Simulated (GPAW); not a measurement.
**PbS (Galena): one start, several treatments of the self-energy**

Wanted: the gap of PbS (Galena) under several approximations, with cost.

Main program and level: GPAW 26.7.0; PBE and many-body steps on it, plane waves.

The database entry behind the starting cell differs from later determinations by our own check (about 0.1 % short), so it need not match the best structure at ambient conditions.

### 1. Starting point

Symmetry: Fm-3m, No. 225, cubic system. Conventional cell: a = 5.931 Å, b = 5.931 Å, c = 5.931 Å, α = 90.00°, β = 90.00°, γ = 90.00°. Nearest to Pb lie 6 S at 2.97 Å. Nearest to S lie 6 Pb at 2.97 Å. Farther neighbours and most contacts between anions are not listed.

Coordinates:

```cif
data_structure
_symmetry_space_group_name_H-M 'Fm-3m'
_symmetry_Int_Tables_number 225
_cell_length_a 5.9315
_cell_length_b 5.9315
_cell_length_c 5.9315
_cell_angle_alpha 90.000
_cell_angle_beta 90.000
_cell_angle_gamma 90.000
_cell_volume 208.69
loop_
_atom_site_label
_atom_site_type_symbol
_atom_site_symmetry_multiplicity
_atom_site_Wyckoff_symbol
_atom_site_fract_x
_atom_site_fract_y
_atom_site_fract_z
_atom_site_occupancy
Pb1 Pb 4 a 0.00000 0.00000 0.00000 1
S1 S 4 b 0.50000 0.00000 0.00000 1
```

The cell and positions come from the Crystallography Open Database and are kept as given unless a step says otherwise. Spin-orbit coupling is left out unless a step names it.

### 2. Empty states on the mesh, 6×6×6 mesh, 284 bands

This step: GPAW 26.7.0; DFT, PBE, plane waves, PAW.

The sums over transitions need many empty states on a uniform mesh; this step solves for them.

run.py

```python
import json
import numpy as np
from gpaw.mpi import world
from gpaw import GPAW

calc = GPAW('gs.gpw').fixed_density(kpts={'size': (6, 6, 6), 'gamma': True},
    parallel={'domain': 1, 'band': 1},
    txt='nscf.txt')
calc.diagonalize_full_hamiltonian(nbands=284)
calc.write('full.gpw', mode='all')
res = {}
kpts = calc.get_ibz_k_points()
res['kpts'] = kpts
res['eigenvalues'] = [calc.get_eigenvalues(kpt=k) for k in range(len(kpts))]
res['n_electrons'] = calc.get_number_of_electrons()

if world.rank == 0:
    with open('result.json', 'w') as f:
        json.dump(res, f, default=lambda x: x.tolist())
```

Started as:

```
mpirun -n 4 gpaw python run.py
```

Numbers of over 12 decimals in the logs are rounded to 6 here.

Log:

```text
Diagonalizing LCAO Hamiltonian
Converting LCAO to pw mode
convergence criteria:
- Maximum integral of absolute [eigenst]ate change: 4e-08 eV^2 / valence electron
maximum number of iterations: 100

SCF iterations
|iter     |     time |      energy | eigst |  dens |
|iter:   1|  |             | +1.57 |       |
|iter:   2|  |             | +0.45 |       |
|iter:   3|  |             | -0.54 |       |
[...]
|iter:   9|  |             | -6.24 |       |
|iter:  10|  |             | -7.16 |       |
|iter:  11|  |             | -7.87c|       |
SCF steps: 11
  __  _  _
 | _ |_)|_||  |
 |__||  | ||/\| - 26.7.0

Input parameters:
  mode=PW(ecut=450.000000),
  convergence={'density': 1e-06, 'bands': -3},
  gpts=array([21, 21, 21]),
  kpts=MonkhorstPack(size=(6, 6, 6), gamma=True),
  maxiter=100,
  nbands=17,
  occupations=Occupations(name='fermi-dirac', width=0.001, fixmagmom=False),
  parallel={'domain': 1, 'band': 1},
  xc=XC(name='PBE')
Matrix size: 1139x1139
# Writing to full.gpw (mode='all')
  [... matrices ...]

timing:  # [seconds]
  Total: 8.257  # ━━━━━━━━━━━━━━━━━━━━━━━━━━━━━━━━━━━━━━━━━━━━━━━━━━━━━━━━━━━
```

The job ended after 13 s (4 MPI ranks of Arm Neoverse V1, shared host; peak memory 1.2 GiB).

Numbers from this step:

```
gap                                                           : 0.3106 eV
k of the valence top                                          : 0.5, 0.5, 0.5
k of the conduction bottom                                    : 0.5, 0.5, 0.5
least direct gap                                              : 0.3106 eV
k points computed                                             : 16
lowest point of the top converged band, above the valence top : 161.0642 eV
```

On this mesh the gap is 0.311 eV.

### 3. G0W0, Godby-Needs plasmon pole

Now the one-shot GW correction: screening in the RPA, then the self-energy of the levels asked for.

This step: G0W0 with a vertex from the rALDA kernel on PBE, plane waves, PAW.

run.py

```python
import json
import numpy as np
from gpaw.mpi import world
from gpaw.response.g0w0 import G0W0

gw = G0W0('full.gpw',
    filename='gw',
    kpts=[0, 15],
    bands=(8, 12),
    ecut=175,
    nbands=274,
    integrate_gamma='WS',
    ppa=True,
    xc='rALDA',
    fxc_mode=None,
    fxc_modes=['GWP', 'GWS', 'GWG'],
    do_GW_too=True)
gw.calculate()
res = {mode: {k: v for k, v in r.items() if k != 'sigma_eskwn'}
       for mode, r in gw.all_results.items()}

if world.rank == 0:
    with open('result.json', 'w') as f:
        json.dump(res, f, default=lambda x: x.tolist())
```

Started as:

```
mpirun -n 4 gpaw python run.py
```

Log:

```text
Using integrator: PointIntegrator
FrequencyGridDescriptor(from 0.000+0.000j to 0.000+27.211j eV, 2 points)
Nonperiodic BCs:  [False False False]
Using integrator: PointIntegrator
FrequencyGridDescriptor(from 0.000+0.000j to 0.000+27.211j eV, 2 points)
Nonperiodic BCs:  [False False False]
  ___  _ _ _
 |   || | | |
 | | || | | |
 |__ ||_____|
 |___|

BZ k-points: Symmetries present (total): 48

  [... matrices ...]
216 k-points: 6 x 6 x 6 Monkhorst-Pack grid + [1/12,1/12,1/12]
16 k-points in the irreducible part of the Brillouin zone
       k-points in crystal coordinates                weights
   0:     0.00000000    0.00000000    0.00000000          1/216
   1:     0.16666667    0.16666667    0.00000000          6/216
   2:     0.16666667    0.16666667    0.16666667          8/216
   3:     0.33333333    0.16666667    0.16666667         12/216
   4:     0.33333333    0.33333333   -0.33333333         12/216
   5:     0.33333333    0.33333333    0.00000000          6/216
   6:     0.33333333    0.33333333    0.16666667         24/216
   7:     0.33333333    0.33333333    0.33333333          8/216
   8:     0.50000000    0.33333333   -0.33333333         24/216
   9:     0.50000000    0.33333333   -0.16666667         12/216
          ...
  15:     0.50000000    0.50000000    0.50000000          4/216

Distributing spins, k-points and bands (1 x 2 x 4) over 4 processes
Number of blocks: 1

Quasi particle states:
k-points (IBZ indices): [0, 15]
Band range: (8, 12)
  [... matrices ...]
Computational parameters:
Plane wave cut-off: 175 eV
Number of bands: 274
Coulomb cutoff: None
Broadening: 0.1 eV

fxc modes: GW, GWG, GWP, GWS
Kernel: rALDA
Using Godby-Needs plasmon-pole approximation:
  Fitting energy: i*E0, E0 = 1.000 Hartree
Summing all q:

Calculating screened Coulomb potential
No Coulomb truncation
FrequencyGridDescriptor(from 0.000+0.000j to 0.000+27.211j eV, 2 points)
Removing empty qpoint cache files...

Calculating chi0 body with:
    Ground state adapter containing:
    Number of spins: 1
    Number of kpoints: 216
    Number of irreducible kpoints: 16
    Number of completely occupied states: 10
    Number of partially occupied states: 10
    Occupied states memory: 1.413116 M / cpu

    Linear response parametrization:
    q_c: [1.3877787807814457e-17, 1.3877787807814457e-17, 1.3877787807814457e-17]
    Number of frequency points: 2
    Planewave cutoff: 175.0
    Number of bands: 274
    Number of planewaves: 283
    Broadening (eta): 1e-06
    comm.size: 4
    kncomm.size: 4
    blockcomm.size: 1

    Memory estimate of potentially large arrays:
        chi0_wGG: 2.444122 M / cpu
Integrating chi0 body.

Symmetries of q_c:
    Direct symmetries (Uq -> q): 48
    Indirect symmetries (TUq -> q): 0
In total 48 allowed symmetries.

  [... matrices ...]
16 groups of equivalent kpoints. 92.592593% reduction.

Integral kind: response function
Integrating chi0 head and wings.

Symmetries of q_c:
    Direct symmetries (Uq -> q): 48
    Indirect symmetries (TUq -> q): 0
In total 48 allowed symmetries.

  [... matrices ...]
16 groups of equivalent kpoints. 92.592593% reduction.

Integral kind: response function wings
Calculating rALDA kernel at 175.0 eV cutoff
q point 0 complete
q point 1 complete
q point 2 complete
q point 3 complete
q point 4 complete
q point 5 complete
q point 6 complete
q point 7 complete
q point 8 complete
q point 9 complete
q point 10 complete
[... the further q-points ...]

Results:
f:      Occupation numbers
eps:     KS-eigenvalues [eV]
vxc:     KS vxc [eV]
exx:     Exact exchange [eV]
sigma:   Self-energies [eV]
dsigma:  Self-energy derivatives
Z:       Renormalization factors
qp:      QP-energies [eV]

k-point 0 (0): (0.000, 0.000, 0.000)                GWP
band       f     eps     vxc     exx   sigma  dsigma       Z      qp
                                                                  GWP
   8   1.000   4.051 -14.459 -17.388   2.175  -0.345   0.743   3.491
   9   1.000   4.051 -14.459 -17.388   2.175  -0.345   0.743   3.491
  10   0.000  11.417 -13.761  -8.635  -5.109  -0.296   0.772  11.429
  11   0.000  11.417 -13.761  -8.635  -5.109  -0.296   0.772  11.429
                                                                  GWS
   8   1.000   4.051 -14.459 -17.388   2.660  -0.294   0.773   3.843
   9   1.000   4.051 -14.459 -17.388   2.660  -0.294   0.773   3.843
[...]
GWG
[...]
GW
[...]
k-point 1 (15): (0.500, 0.500, 0.500)                GWP
band       f     eps     vxc     exx   sigma  dsigma       Z      qp
                                                                  GWP
[...]
GWS
[...]
GWG
[...]
GW
[...]
9   1.000   6.271 -16.468 -17.341   0.438  -0.282   0.780   5.932
  10   0.000   6.582 -11.220  -8.044  -3.406  -0.243   0.805   6.397
  11   0.000   8.168 -12.016  -8.399  -3.640  -0.242   0.805   8.150
```

Elapsed: 25 min, on 4 MPI ranks; peak memory 4.2 GiB.

This step gave:

```
gap with the vertex in the polarisability    : 0.4210 eV
gap with the vertex in the self-energy       : 0.5638 eV
gap with the vertex in both                  : 0.5293 eV
G0W0 gap on the points computed              : 0.4650 eV
least direct G0W0 gap on the computed points : 0.4650 eV
Z at the valence top                         : 0.7801
Z at the conduction bottom                   : 0.8046
starting gap on the mesh                     : 0.3106 eV
k of the valence top                         : 0.5, 0.5, 0.5
k of the conduction bottom                   : 0.5, 0.5, 0.5
```

The gap on the mesh goes from 0.31 eV to 0.46 eV, a correction of +0.15 eV.

### 4. G0W0 with rALDA vertex

run.py, as its differences from that of step 3:

```diff
@@ -9,4 +9,4 @@
     bands=(8, 12),
-    ecut=175,
-    nbands=274,
+    ecut=105,
+    nbands=127,
     integrate_gamma='WS',
@@ -14,5 +14,3 @@
     xc='rALDA',
-    fxc_mode=None,
-    fxc_modes=['GWP', 'GWS', 'GWG'],
-    do_GW_too=True)
+    fxc_mode='GWG')
 gw.calculate()
```

Started as:

```
mpirun -n 4 gpaw python run.py
```

Log:

```text
Using integrator: PointIntegrator
FrequencyGridDescriptor(from 0.000+0.000j to 0.000+27.211j eV, 2 points)
Nonperiodic BCs:  [False False False]
Using integrator: PointIntegrator
FrequencyGridDescriptor(from 0.000+0.000j to 0.000+27.211j eV, 2 points)
Nonperiodic BCs:  [False False False]
  ___  _ _ _
 |   || | | |
 | | || | | |
 |__ ||_____|
 |___|

BZ k-points: Symmetries present (total): 48

  [... matrices ...]
216 k-points: 6 x 6 x 6 Monkhorst-Pack grid + [1/12,1/12,1/12]
16 k-points in the irreducible part of the Brillouin zone
       k-points in crystal coordinates                weights
   0:     0.00000000    0.00000000    0.00000000          1/216
   1:     0.16666667    0.16666667    0.00000000          6/216
   2:     0.16666667    0.16666667    0.16666667          8/216
[...]
9:     0.50000000    0.33333333   -0.16666667         12/216
          ...
  15:     0.50000000    0.50000000    0.50000000          4/216

Distributing spins, k-points and bands (1 x 2 x 4) over 4 processes
Number of blocks: 1

Quasi particle states:
k-points (IBZ indices): [0, 15]
Band range: (8, 12)
  [... matrices ...]
Computational parameters:
Plane wave cut-off: 105 eV
Number of bands: 127
Coulomb cutoff: None
Broadening: 0.1 eV

fxc modes: GWG
Kernel: rALDA
Using Godby-Needs plasmon-pole approximation:
  Fitting energy: i*E0, E0 = 1.000 Hartree
Summing all q:

Calculating screened Coulomb potential
No Coulomb truncation
FrequencyGridDescriptor(from 0.000+0.000j to 0.000+27.211j eV, 2 points)
Removing empty qpoint cache files...

Calculating chi0 body with:
    Ground state adapter containing:
    Number of spins: 1
    Number of kpoints: 216
    Number of irreducible kpoints: 16
    Number of completely occupied states: 10
[...]
Linear response parametrization:
    q_c: [1.3877787807814457e-17, 1.3877787807814457e-17, 1.3877787807814457e-17]
    Number of frequency points: 2
    Planewave cutoff: 105.0
    Number of bands: 127
    Number of planewaves: 137
    Broadening (eta): 1e-06
    comm.size: 4
    kncomm.size: 4
    blockcomm.size: 1

    Memory estimate of potentially large arrays:
        chi0_wGG: 0.572784 M / cpu
Integrating chi0 body.

Symmetries of q_c:
    Direct symmetries (Uq -> q): 48
    Indirect symmetries (TUq -> q): 0
In total 48 allowed symmetries.

  [... matrices ...]
16 groups of equivalent kpoints. 92.592593% reduction.

Integral kind: response function
Integrating chi0 head and wings.

Symmetries of q_c:
    Direct symmetries (Uq -> q): 48
    Indirect symmetries (TUq -> q): 0
In total 48 allowed symmetries.

  [... matrices ...]
16 groups of equivalent kpoints. 92.592593% reduction.

Integral kind: response function wings
Calculating rALDA kernel at 105.0 eV cutoff
q point 0 complete
q point 1 complete
q point 2 complete
[...]
q point 9 complete
q point 10 complete
[... the further q-points ...]

Results:
f:      Occupation numbers
eps:     KS-eigenvalues [eV]
vxc:     KS vxc [eV]
exx:     Exact exchange [eV]
sigma:   Self-energies [eV]
dsigma:  Self-energy derivatives
Z:       Renormalization factors
qp:      QP-energies [eV]

k-point 0 (0): (0.000, 0.000, 0.000)                GWG
band       f     eps     vxc     exx   sigma  dsigma       Z      qp
                                                                  GWG
   8   1.000   4.051 -14.459 -17.388   2.766  -0.305   0.766   3.927
   9   1.000   4.051 -14.459 -17.388   2.766  -0.305   0.766   3.927
  10   0.000  11.417 -13.761  -8.635  -4.293  -0.271   0.787  12.072
[...]
k-point 1 (15): (0.500, 0.500, 0.500)                GWG
band       f     eps     vxc     exx   sigma  dsigma       Z      qp
                                                                  GWG
[...]
10   0.000   6.582 -11.220  -8.044  -2.814  -0.225   0.816   6.877
  11   0.000   8.168 -12.016  -8.399  -3.047  -0.226   0.816   8.634
```

It took 4 min on 4 MPI ranks; peak memory 2.2 GiB.

This step gave:

- quasiparticle gap on the points computed: 0.4748 eV
- least direct quasiparticle gap on the computed points: 0.4748 eV
- Z at the valence top: 0.7894
- Z at the conduction bottom: 0.8164
- starting gap on the mesh: 0.3106 eV
- k of the valence top: 0.5, 0.5, 0.5
- k of the conduction bottom: 0.5, 0.5, 0.5

Against G0W0 in GPAW (6×6×6 mesh, 274 bands, screening to 175 eV, Godby-Needs plasmon pole), the gap moves by +0.010 eV.

### 5. Side by side

Times are wall times on 4 MPI ranks of Arm Neoverse V1, shared host, good to a factor of about two.

```
                           run   mesh  bands  screening cutoff (eV)  DFT gap (eV)  gap on the mesh (eV)  direct (eV)    time
G0W0, Godby-Needs plasmon pole  6×6×6    274                    175         0.311                 0.465        0.465  25 min
        G0W0 with rALDA vertex  6×6×6    127                    105         0.311                 0.475        0.475   4 min
```

### 6. Outcome

| Item | Value |
| --- | --- |
| G0W0, Godby-Needs plasmon pole | 0.465 eV |
| G0W0 with rALDA vertex | 0.475 eV |
| known limits | not at the basis limit; model gap, bands may invert with spin-orbit coupling; no spin-orbit coupling |

What this shows: G0W0 with rALDA vertex: +0.010 eV against G0W0, Godby-Needs plasmon pole, at other bands or cutoff, so not like for like. With the rALDA kernel as a vertex the gap is 0.42 eV (in the polarisability), 0.56 eV (in the self-energy) and 0.53 eV (in both), against 0.46 eV without. Bands and cutoff are finite, so the gap is not at the basis limit. The miss can reach some tenths of an eV and take either sign; the mesh is an error of its own. These stock PAW sets were not made for GW. In the G0W0 runs levels were corrected at 2 k points alone, so a gap called «on the mesh» is the least over those, and an edge elsewhere would be missed. Where an edge is built on 6p states of lead, bismuth or thallium, scalar-relativistic gaps usually stand too wide, by a few tenths to over one eV. With atoms this heavy and so narrow a gap, spin-orbit coupling can invert the bands. These scalar-relativistic gaps are then model values, not to be set against experiment, and a spin-orbit change taken from DFT can't simply be added.

[Paths, hosts, dates, memory and timing lines, banners, echoed tables and standing remarks are left out of the program output.]

[Logs are printed without paths, hosts, clocks, repeated set-up lines and the standing remarks that a program may print on its own settings, such as how far it seeks lower states.]

[Runs of the session that timed out or met a known fault of the program may be left out.]

[Hosts, paths, dates, database ids (printed as entryN), source tags and the programs' standing remarks are cut or masked in the printed files.]
